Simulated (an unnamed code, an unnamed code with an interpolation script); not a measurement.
# Settings in Wannier-interpolated G0W0: Cu2O (Cuprite), part 2 of 2

Aim: vary the Wannier model and the GW settings for Cu2O (Cuprite) and see what the interpolated bands lose.

unnamed code; maximally localised Wannier functions, LDA, plane waves, PAW; PAW set soft_1. Known limits of the many-body steps: not at the basis limit; mesh may overstate the screening; d shell near the gap, gap tends to lie low; coarse k mesh.

So far. Step 6 (G0W0: 2×2×2 mesh, 322 empty bands, screening to 150 eV …): The G0W0 gap on the mesh is 1.175 eV.

The database entry behind the starting cell differs from later determinations by our own check (0.1 to 0.3 % short, probably kX units), so it need not match the best structure at ambient conditions.

In doubt: one-shot GW on d or f shells is unsure (steps 7, 8, 9), so the values of those runs are not to be relied on.

## 7. G0W0: 8×8×8 mesh, 114 empty bands, screening to 75 eV, PAW set soft_1 files

Level of this step: G0W0 on LDA, plane waves, PAW; PAW set soft_1 (unnamed code).

Contents of input.yaml:

```yaml
crystal:
  lattice:
    - [4.26, 0.0, 0.0]
    - [0.0, 4.26, 0.0]
    - [0.0, 0.0, 4.26]
  atoms:
    - { symbol: Cu, position: [0.25, 0.25, 0.25] }
    - { symbol: Cu, position: [0.25, 0.75, 0.75] }
    - { symbol: Cu, position: [0.75, 0.75, 0.25] }
    - { symbol: Cu, position: [0.75, 0.25, 0.75] }
    - { symbol: O, position: [0.0, 0.0, 0.0] }
    - { symbol: O, position: [0.5, 0.5, 0.5] }
kpoints:
  mp_grid: { grid: [8, 8, 8] }
hamiltonian:
  xc: lda
  pseudopotentials: { kind: paw, paw: { folder: soft_1 }, xc_functional: pbe }
scf:
  occupations: { method: fixed }
gw:
  n_empty_bands: 114
  ecut_chi: 75
  qp_bands: [v26, c1]
  screening: { model: contour_deformation }
```

Started as:

```console
$ dft run input.yaml --threads 3 --pin off --max-ram 92160MiB --backend cuda --events-out ev --progress --plain --runs-dir out --devices 1 --max-vram 13GiB
```

Numbers of over 12 decimals in the logs are rounded to 6 here.

Output:

```text
GPUs: using 1 of 1 available (devices: 1).
[...]
GPU FFT provider: cuFFT
GPU libraries: cuBLAS 13.8.2, cuFFT 12.4.0, cuSOLVER 12.3.4
Crystal: 6 atoms, lattice volume = 77.309 Å³
Basis set: ecut = 420 eV, 1503 PW (Γ)
Bands: 53, of which v1, the nominal top of the filled ones, is band 44 counted from 1 (43 counted from 0)
Symmetry: 48 space group operations
[...]
k-points: 35 of 512
[...]
34    38      8.5294   -48.1524     9.7598   -38.1024  0.5864     8.2359     8.2392  root ?
[...]
34    42      9.6979   -41.5050     6.9733   -34.3400  0.6560     9.5048     9.5062  root
    34    43      9.6979   -41.5050     6.9733   -34.3400  0.6560     9.5048     9.5062  root
    34    44      9.6979   -41.5050     6.9733   -34.3400  0.6560     9.5048     9.5062  root
    34    45     12.6874    -9.3084    -3.6072   -13.5950  0.7586    13.3779    13.3667  root
[key lines of the parts left out:]
SCF converged after 9 iterations
Free energy (F): -27330.502157 eV
Fermi energy:    10.263299 eV
```

It took 4.3 min on 1 × NVIDIA H100 80GB HBM3 (shared by 6 runs) with 3 threads of AMD EPYC 7R13 (Zen 3), shared host; peak memory 1.9 GiB.

The G0W0 gap on the mesh is 1.453 eV.

## 8. G0W0: 4×4×4 mesh, 149 empty bands, screening to 90 eV, PAW set soft_1 files

input.yaml: that of step 7 with these lines changed.

```diff
@@ -13,3 +13,3 @@
 kpoints:
-  mp_grid: { grid: [8, 8, 8] }
+  mp_grid: { grid: [4, 4, 4] }
 hamiltonian:
@@ -20,4 +20,4 @@
 gw:
-  n_empty_bands: 114
-  ecut_chi: 75
+  n_empty_bands: 149
+  ecut_chi: 90
   qp_bands: [v26, c1]
```

Output:

```text
GPUs: using 1 of 1 available (devices: 1).
[...]
GPU FFT provider: cuFFT
GPU libraries: cuBLAS 13.8.2, cuFFT 12.4.0, cuSOLVER 12.3.4
Crystal: 6 atoms, lattice volume = 77.309 Å³
Basis set: ecut = 420 eV, 1503 PW (Γ)
Bands: 53, of which v1, the nominal top of the filled ones, is band 44 counted from 1 (43 counted from 0)
Symmetry: 48 space group operations
[...]
k-points: 10 of 64
[...]
9    38      8.5358   -48.1560     9.8813   -38.1011  0.5797     8.3602     8.3622  root ?
[...]
9    42      9.7036   -41.5475     7.0992   -34.3351  0.6484     9.5899     9.5904  root
     9    43      9.7036   -41.5475     7.0992   -34.3351  0.6484     9.5899     9.5904  root
     9    44      9.7036   -41.5475     7.0992   -34.3351  0.6484     9.5899     9.5904  root
     9    45     12.6889    -9.2593    -3.7474   -13.5973  0.7486    13.2923    13.2795  root
[key lines of the parts left out:]
SCF converged after 9 iterations
Free energy (F): -27330.489793 eV
Fermi energy:    10.270154 eV
```

Elapsed: 20 s, on 1 × NVIDIA H100 80GB HBM3 (shared by 6 runs) with 3 threads; peak memory 1.2 GiB.

The G0W0 gap on the mesh is 1.382 eV.

## 9. G0W0: 4×4×4 mesh, 322 empty bands, screening to 150 eV, plasmon pole, PAW set soft_1 files

input.yaml: that of step 8 with these lines changed.

```diff
@@ -20,5 +20,5 @@
 gw:
-  n_empty_bands: 149
-  ecut_chi: 90
+  n_empty_bands: 322
+  ecut_chi: 150.0
   qp_bands: [v26, c1]
-  screening: { model: contour_deformation }
+  screening: { model: godby_needs }
```

Output:

```text
GPUs: using 1 of 1 available (devices: 1).
[...]
GPU FFT provider: cuFFT
GPU libraries: cuBLAS 13.8.2, cuFFT 12.4.0, cuSOLVER 12.3.4
Crystal: 6 atoms, lattice volume = 77.309 Å³
Basis set: ecut = 420 eV, 1503 PW (Γ)
Bands: 53, of which v1, the nominal top of the filled ones, is band 44 counted from 1 (43 counted from 0)
Symmetry: 48 space group operations
[...]
k-points: 10 of 64
[...]
0    26      7.2439   -42.7851     9.3086   -33.2611  0.7133     7.0270     7.0285  root
[...]
9    42      9.7036   -41.5475     7.2105   -34.3351  0.7426     9.7017     9.7017  root
     9    43      9.7036   -41.5475     7.2105   -34.3351  0.7426     9.7017     9.7017  root
     9    44      9.7036   -41.5475     7.2105   -34.3351  0.7426     9.7017     9.7017  root
     9    45     12.6889    -9.2593    -3.8951   -13.5973  0.8088    13.1342    13.1320  root
[key lines of the parts left out:]
SCF converged after 9 iterations
Free energy (F): -27330.489793 eV
Fermi energy:    10.270154 eV
```

Wall time 43 s (1 × NVIDIA H100 80GB HBM3 (shared by 6 runs) with 3 threads); peak memory 1.9 GiB.

The G0W0 gap on the mesh is 1.424 eV.

## 10. Interpolated results

Times are wall times on 1 × NVIDIA H100 80GB HBM3 (shared by 6 runs) with 3 threads of AMD EPYC 7R13 (Zen 3), shared host, good to a factor of about two.

| GW mesh | empty bands | cutoff (eV) | frequency | gap on mesh (eV) | gap over zone (eV) | direct gap (eV) | valence width (eV) | GW time |
| --- | --- | --- | --- | --- | --- | --- | --- | --- |
| 4×4×4 | 322 | 150 | contour deformation | 1.380 | 1.380 | 1.380 | 7.469 | 23 s |
| 2×2×2 | 322 | 150 | contour deformation | 1.175 | 1.175 | 1.175 | 7.436 | 8.4 s |
| 8×8×8 | 114 | 75 | contour deformation | 1.453 | 1.453 | 1.453 | 7.253 | 4.3 min |
| 4×4×4 | 149 | 90 | contour deformation | 1.382 | 1.382 | 1.382 | 7.344 | 20 s |
| 4×4×4 | 322 | 150 | plasmon pole | 1.424 | 1.424 | 1.424 | 7.808 | 43 s |

## 11. What came out

| Property | Result |
| --- | --- |
| 4×4×4 mesh, 322 empty bands, screening to 150 eV, PAW set soft_1 files | 1.38 eV |
| 2×2×2 mesh, 322 empty bands, screening to 150 eV, PAW set soft_1 files | 1.18 eV |
| 8×8×8 mesh, 114 empty bands, screening to 75 eV, PAW set soft_1 files | 1.45 eV |
| 4×4×4 mesh, 149 empty bands, screening to 90 eV, PAW set soft_1 files | 1.38 eV |
| 4×4×4 mesh, 322 empty bands, screening to 150 eV, plasmon pole, PAW set soft_1 files | 1.42 eV |

In words: The largest change, −0.20 eV in the gap over the zone, comes with 2×2×2 mesh, 322 empty bands, screening to 150 eV, PAW set soft_1 files. The first run is a reference, not a converged one, and where a row moves several settings no single cause can be named. Rows on another GW mesh add that mesh's corrections to the bands of the one model. Coarser Wannier mesh (4×4×4): the miss near the gap goes from 8 (the model on 8×8×8) to 32 meV and the total spread from 32.0 to 29.4 Å². With 2×2×2 mesh, 322 empty bands, screening to 150 eV, PAW set soft_1 files the gap over the zone moves by −0.20 eV and that on the mesh by −0.21 eV. With 8×8×8 mesh, 114 empty bands, screening to 75 eV, PAW set soft_1 files the gap over the zone moves by +0.07 eV and that on the mesh by +0.07 eV. With 4×4×4 mesh, 149 empty bands, screening to 90 eV, PAW set soft_1 files the gap over the zone moves by +0.002 eV and that on the mesh by +0.002 eV. With 4×4×4 mesh, 322 empty bands, screening to 150 eV, plasmon pole, PAW set soft_1 files the gap over the zone moves by +0.04 eV and that on the mesh by +0.04 eV. Gaps over the zone and on the mesh differ where an edge lies off the mesh, or where a GW run starts from another density: the starting gap over the zone is 0.535 eV, on the GW meshes it is 0.535 eV. The 4×4×4 mesh is coarse for this cell (its supercell is 17 Å along the shortest edge). The RPA ε∞ on it, from the LDA start, is 11.32; such meshes misread the long-range screening, most where the gap is narrow. A d shell, filled or nearly so, lies near the gap. One-shot GW converges very slowly in bands there, not always from below, and on a semilocal start the gap tends to come out low; starts rich in exact exchange can overshoot instead.

[Paths, hosts, dates, memory and timing lines, banners, echoed tables and standing remarks are left out of the program output.]

[Logs are printed without paths, hosts, clocks, repeated set-up lines and the standing remarks that a program may print on its own settings, such as how far it seeks lower states.]

[Runs of the session that timed out or met a known fault of the program may be left out.]

[Hosts, paths, dates, database ids (printed as entryN), source tags and the programs' standing remarks are cut or masked in the printed files.]
